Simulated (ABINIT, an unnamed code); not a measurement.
# Debye temperature of zinc-blende ZnSe from its elastic constants, and the heat capacity at 150 K

Zinc selenide is used for infrared windows and lenses, often in polycrystalline form and sometimes cooled. The heat needed to change the temperature of such a part depends on its heat capacity, which below room temperature falls clearly short of the classical 3R a mole of atoms. We ask what Debye temperature follows from the three elastic constants of the cubic crystal, and how well the Debye model with that temperature gives the heat capacity at 150 K.

## From the single crystal to an isotropic solid

A cubic crystal has two shear stiffnesses, (C₁₁ − C₁₂)/2 and C₄₄, which enter an average over all orientations with weights 2 and 3. If every grain of a random polycrystal has the same strain (Voigt), the stiffnesses are averaged:

G_V = (C₁₁ − C₁₂ + 3C₄₄)/5

If every grain carries the same stress (Reuss), their reciprocals are averaged:

G_R = 5(C₁₁ − C₁₂)C₄₄ / [4C₄₄ + 3(C₁₁ − C₁₂)]

The true modulus lies between these bounds. Hill's choice, the first approximation, is their arithmetic mean G. The bulk modulus needs no such choice, because under pressure a cubic grain strains equally in all directions:

K = (C₁₁ + 2C₁₂)/3

The isotropic solid carries one longitudinal and two transverse sound waves:

ρv_l² = K + 4G/3

ρv_t² = G

## From sound waves to the heat capacity

Counting standing waves gives the density of modes per unit volume at low frequency:

g(ω) = (ω²/2π²)(v_l⁻³ + 2v_t⁻³) = 3ω²/(2π²v_m³)

The second form defines the mean velocity v_m. Debye's approximation extends this law to all frequencies and cuts it off when there are three modes an atom, which requires

q_D = (6π²/V_a)^(1/3)

k_BΘ_D = ħv_m q_D

Summing the heat capacities of these oscillators gives, with x_D = Θ_D/T,

C_D = (9R/x_D³) ∫₀^(x_D) t⁴eᵗ/(eᵗ − 1)² dt

For small t the integrand is t²(1 − t²/12 + t⁴/240 − …), so that

C_D = 3R(1 − x_D²/20 + x_D⁴/560 − …)

The first correction comes from the mean square frequency of the modes. This will matter when the result is judged.

## Data for ZnSe

| quantity | symbol | value | unit | origin |
| --- | --- | --- | --- | --- |
| elastic constant C₁₁, ions relaxed, 0 K | C_11 | 97.60 | GPa | computed [1] |
| elastic constant C₁₂, ions relaxed, 0 K | C_12 | 58.88 | GPa | computed [1] |
| elastic constant C₄₄, ions relaxed, 0 K | C_44 | 43.01 | GPa | computed [1] |
| mean atomic mass | M̄ | 72.175 | u | tabulated atomic mass (natural abundance) |
| volume an atom | V_a | 21.562 | Å³ | computed [1] |
| temperature | T | 150 | K | chosen condition |
| highest frequency of the computed spectrum | ν~_max | 252.3 | cm⁻¹ | computed [2] |
| geometric mean frequency of the computed spectrum | ν~_log | 140.1 | cm⁻¹ | computed [2] |

[1] Computed: unnamed code, DFT LDA, scalar-relativistic, plane waves, PseudoDojo norm-conserving pseudopotentials.

[2] Computed: unnamed code, DFT LDA, scalar-relativistic, plane waves, PAW.

Constants: u = 1.6605×10⁻²⁷ kg; ħ = 1.0546×10⁻³⁴ J s; k_B = 1.3806×10⁻²³ J/K; R = 8.3145 J/(mol K); hc/k_B = 1.4388 K per cm⁻¹; h = 6.6261×10⁻³⁴ J s.

The elastic constants and the phonon spectrum come from separate runs with the same functional but different potentials. The starting structure of one or more of the runs came from the Crystallography Open Database.

The runs behind the computed values (settings):

| task | program | k mesh | q mesh or supercell | cutoff | occupations | volume an atom (Å³) | gap on the mesh (eV) |
| --- | --- | --- | --- | --- | --- | --- | --- |
| elastic | unnamed code | 8×8×8 | none | 1306.15 eV | fixed | 21.562 | 1.25 |
| phonons by linear response | unnamed code | 12×12×12 | 4×4×4 | 420 eV | fixed | 21.572 | 1.25 |

## The Debye temperature

The moduli are

K = (97.60 + 2 × 58.88)/3 = 71.79 GPa

G_V = (97.60 − 58.88 + 3 × 43.01)/5 = 33.55 GPa

G_R = 5 × 38.72 × 43.01/(4 × 43.01 + 3 × 38.72) = 8327/288.2 = 28.89 GPa

G = (33.55 + 28.89)/2 = 31.22 GPa

The volume is that of the elastic run, whose cell had been relaxed beforehand in a run that the table of settings leaves out. With 1 u = 1.6605×10⁻²⁷ kg and 1 Å³ = 10⁻³⁰ m³, the density is

ρ = M̄/V_a = 72.175 × 1.6605×10⁻²⁷/(21.562×10⁻³⁰) = 5558 kg/m³

The velocities follow with 1 GPa = 10⁹ Pa:

v_l = √[(71.79 + 4 × 31.22/3) × 10⁹/5558] = √(113.4 × 10⁹/5558) = 4517 m/s

v_t = √(31.22 × 10⁹/5558) = 2370 m/s

v_m = [(4517⁻³ + 2 × 2370⁻³)/3]^(−1/3) = 2651 m/s

The mean lies near v_t, since the inverse cube favours the slow waves and there are two of them. Then

Θ_D = (1.0546×10⁻³⁴/1.3806×10⁻²³) × 2651 × [6π²/(21.562×10⁻³⁰)]^(1/3)

Θ_D = 2.025×10⁻⁸ × (2.746×10³⁰)^(1/3) = 283.6 K

As a wavenumber, the cut-off is

ν̃_D = 283.6/1.4388 = 197.1 cm⁻¹

## The heat capacity at 150 K

The upper limit of the integral is

x_D = 283.6/150 = 1.891

We divide the range from 0 to x_D into eight equal intervals and evaluate the integrand at their ends; at t = 0 its limit is zero.

Integrand t⁴eᵗ/(eᵗ − 1)² at 9 even points from 0 to the upper limit (arithmetic):

| t | integrand | Simpson weight |
| --- | --- | --- |
| 0 | 0 | 1 |
| 0.2364 | 0.05561 | 4 |
| 0.4728 | 0.2194 | 2 |
| 0.7091 | 0.4823 | 4 |
| 0.9455 | 0.8302 | 2 |
| 1.182 | 1.245 | 4 |
| 1.418 | 1.706 | 2 |
| 1.655 | 2.190 | 4 |
| 1.891 | 2.677 | 1 |

Simpson's rule multiplies each value by its weight, adds the products, and multiplies the sum by a third of the step:

I = (0.2364/3) × [4 × (0.05561 + 0.4823 + 1.245 + 2.190) + 2 × (0.2194 + 0.8302 + 1.706) + 2.677] = 1.897

C_D = 9 × 8.3145 × 1.897/1.891³ = 20.99 J/(mol K)

The series provides a check: 1 − 0.18 + 0.02 = 0.84, and 0.84 of 3R, which is about 25 J/(mol K), gives 21 J/(mol K).

| step | symbol | value | unit |
| --- | --- | --- | --- |
| bulk modulus (Voigt and Reuss coincide in a cubic crystal) | K | 71.79 | GPa |
| Voigt shear modulus | G_V | 33.55 | GPa |
| Reuss shear modulus | G_R | 28.89 | GPa |
| Hill shear modulus | G | 31.22 | GPa |
| density | ρ | 5558 | kg/m³ |
| longitudinal sound velocity of the polycrystal | v_l | 4517 | m/s |
| transverse sound velocity | v_t | 2370 | m/s |
| Debye mean velocity | v_m | 2651 | m/s |
| Debye temperature from the elastic constants | Θ_D | 283.6 | K |
| reduced Debye temperature | x_D | 1.891 | – |
| integral of t⁴eᵗ/(eᵗ − 1)² from 0 to the upper limit | I | 1.897 | – |
| Debye heat capacity, a mole of atoms | C_D | 20.99 | J/(mol K) |
| Debye cut-off as a wavenumber, to hold against the highest frequency (and, times e^(−1/3), against the geometric mean) | ν~_D | 197.1 | cm⁻¹ |

## Comparison with the full phonon spectrum

The reference is a sum over the harmonic phonon spectrum computed in the LDA, not a measurement. It tests Debye's replacement of the spectrum, together with whatever the change of potentials and settings between the two runs contributes. Between the points of the 4×4×4 q mesh the branches are interpolated, and the program warns that this interpolation lacks the quadrupole term. In a piezoelectric crystal such as ZnSe that affects mainly the long acoustic waves, a small share of the modes that count at 150 K; the table of runs holds no second q mesh to gauge the effect.

| quantity | estimate | reference | unit | estimate less reference |
| --- | --- | --- | --- | --- |
| heat capacity at 150 K, against the sum over the computed phonon spectrum | 20.99 | 20.13 (a) | J/(mol K) | +0.86 (+4.3 %) |
| elastic Debye temperature, beside the one that reproduces the spectrum's mean square frequency (the high-temperature limit, a different moment) | 283.6 | 324.0 (a) | K | −40.4 (−12.5 %) |

(a) Full calculation, as in [2].

The Debye heat capacity is 4.3 % too high. The second line of the comparison explains why. At 150 K the leading correction to 3R depends on the mean square frequency, and the Debye temperature that reproduces this moment is 324.0 K. Putting it into the series in place of 283.6 K raises the first correction from about 0.18 to 0.23, while the second gives back nearly 0.02. The heat capacity falls by close to 1 J/(mol K), the size of the miss. The two temperatures describe different parts of the spectrum, so their difference does not measure an error of the elastic value.

The spectrum is not simply shifted upwards. Its highest frequency, 252.3 cm⁻¹, lies well above the Debye cut-off, as expected for stiff optical modes. Yet the geometric mean nearly agrees. For a density proportional to ω² the average of ln(ω/ω_D) is −1/3, so the Debye geometric mean is e^(−1/3) ≈ 0.72 times the cut-off, or about 1.4×10² cm⁻¹, against 140.1 cm⁻¹ computed. Some modes must then lie below the Debye distribution to balance the optical ones. In zinc-blende crystals these are the transverse acoustic branches, which flatten towards the zone boundary.

Other causes can be weighed only in part. Around 150 K, a 1 % rise in Θ_D lowers C_D by about 0.3 %, so curing the miss through the elastic constants would require them to be roughly 25 % stiffer. How much the different potentials contribute stays open, because the runs listed here give neither the elastic constants nor the spectrum with both. The sound velocities of the phonon run cannot decide it. Its transverse waves are mostly slower than the elastic constants give, but these velocities are slopes of the interpolated branches, without the quadrupole term. Two of them that should nearly coincide, since C₄₄ governs both, differ clearly between the directions [100] and [110]. The departure from Debye's shape does not depend on this question: within the phonon spectrum alone, the geometric mean corresponds to a Debye temperature close to the elastic 283.6 K, the mean square frequency to 324.0 K. Hill's average makes Θ_D somewhat too high, because the proper angular average of v⁻³ favours the soft directions. Using G_R instead would lower Θ_D by about 4 % and raise the heat capacity by about 1 %, enlarging the miss.

For real ZnSe there is a further doubt: the LDA usually makes crystals too stiff, and the elastic constants omit zero-point motion. An error of 10 % in all of them would change Θ_D by about 5 %.

## Where the formula holds

The elastic Debye temperature belongs strictly to the limit T → 0. For a crystal of this kind the T³ law can be trusted up to roughly Θ_D/50, a few kelvin. Above that, the flattened acoustic branches first make the true heat capacity larger than Debye's; by 150 K the unexcited part of the optical modes has reversed the sign. In this intermediate range a sum over the phonon spectrum takes over. At the cold end, where long acoustic waves dominate, the sum used here is no reliable check on the elastic value, because its interpolation lacks the quadrupole term.

Towards high temperature the error shrinks as 1/T², to about 1 % at room temperature. Well above it, anharmonicity and the difference between heat capacities at constant pressure and constant volume matter more than the choice of Θ_D.

The crystal must also be much larger than the thermal wavelength hv_m/(k_BT), about 1 nm at 150 K but about 0.1 µm at 1 K; in smaller particles the discrete vibrations must be summed. In heavily doped ZnSe, free carriers add a term linear in T, which can matter at the lowest temperatures.

Measured cost of this study's runs, whether or not they are used above (LDA, ZnSe, 2 atoms), on shared hosts:

| program | run | k-mesh | cutoff | q-mesh | hardware | runs | wall time |
| --- | --- | --- | --- | --- | --- | --- | --- |
| unnamed code | cell relaxation | 8×8×8 | 420 eV | – | 4 threads of Arm Neoverse V1 | 2 | 1.6 to 3.8 s each |
| unnamed code | cell relaxation | 12×12×12 | 420 eV | – | 4 threads of Arm Neoverse V1 | 1 | 3.5 s |
| unnamed code | DFPT phonons | 12×12×12 | 420 eV | 4×4×4 | 4 threads of Arm Neoverse V1 | 1 | 5.7 min |
| unnamed code | elastic constants | 8×8×8 | 1306.1 eV | – | 8 threads of Arm Neoverse V2 | 1 | 44 s |
